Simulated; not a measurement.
# InAs (F-43m): free strain along [100] against strain, fitted and tested on a withheld row

The database entry behind the starting cell differs from later determinations by our own check (about 0.4 % short), so it need not match the best structure at ambient conditions.

System: InAs (F-43m), 1 As and 1 In in the cell. From the study “InAs (F-43m): modes against uniaxial strain along [001]”.

Method: DFT LDA, scalar-relativistic, plane waves, PAW; PAW set soft_1. Settings shared by all rows: cutoff 420 eV, 12×12×12 k-mesh, Gaussian occupations. The PAW files were made for PBE; the program adapts parts of them to the functional of the run, but their partial waves stay those of PBE, an approximation that was not tested in this session. Only the zone centre was solved, so an instability at another wavevector cannot show here. The k mesh is shifted off Γ, so the gap on the mesh misses a band edge that lies there. The shift also lowers the symmetry that the program can use, which splits degenerate modes slightly; labels are left out.

Stress is positive in compression; energies are extrapolated to zero smearing, and E0 is that at rest; the edges not held and the atoms are relaxed in each cell; all runs use 12×12×12 k points and Gaussian smearing of 0.015 eV.

Results; the value marked ? is withheld:

```
strain (%)  free strain along [100] (%)
        -4                        1.513
        -3                        1.124
        -2                            ?
        -1                        0.368
         0                        0.000
         1                       -0.354
         2                       -0.703
         3                       -1.043
         4                       -1.374
```

Choose a law, fit it, and give the withheld free strain along [100] (strain = -2 %).

**Law.** A free edge answers a strain in proportion at first, so a cubic holds the ratio and its change. In symbols, y = c0 + c1 x + c2 x² + c3 x³, both in %, with free strain along [100] in %.

**Fit.** Least squares on 8 rows gives c0 = 0.0020041, c1 = -0.36123, c2 = 0.004237 and c3 = 2.0466e-5.

```
strain (%)  computed      fit  computed − fit
        -4     1.513   1.5134         -0.0004
        -3     1.124   1.1233          0.0007
        -1     0.368   0.3675          0.0005
         0     0.000   0.0020         -0.0020
         1    -0.354  -0.3550          0.0010
         2    -0.703  -0.7033          0.0003
         3    -1.043  -1.0430          0.0000
         4    -1.374  -1.3738         -0.0002
```

At zero strain the ratio is −c1 = 0.361, the Poisson ratio for this pair of directions.

**Prediction.** At strain = -2 % the law predicts 0.7412 %. The computed value is 0.742 %, 0.0008 above the prediction (0.1 % of it). The row lies between fitted rows, so this is an interpolation. The miss is about equal to the rms residual of the fit, 0.0009.

Wall times in the study that this comes from, which may hold more runs than are used here (LDA, InAs, 2 atoms, k-mesh 12×12×12, cutoff 420 eV), all on 4 threads of Arm Neoverse V1, shared host:

| run | runs | wall time |
| --- | --- | --- |
| cell relaxation | 10 | 7.9 to 52 s each |
| DFPT phonons | 9 | 40 s to 1.8 min each |

[Logs are printed without paths, hosts, clocks, repeated set-up lines and the standing remarks that a program may print on its own settings, such as how far it seeks lower states.]

[Hosts, paths, dates, database ids (printed as entryN), source tags and the programs' standing remarks are cut or masked in the printed files.]
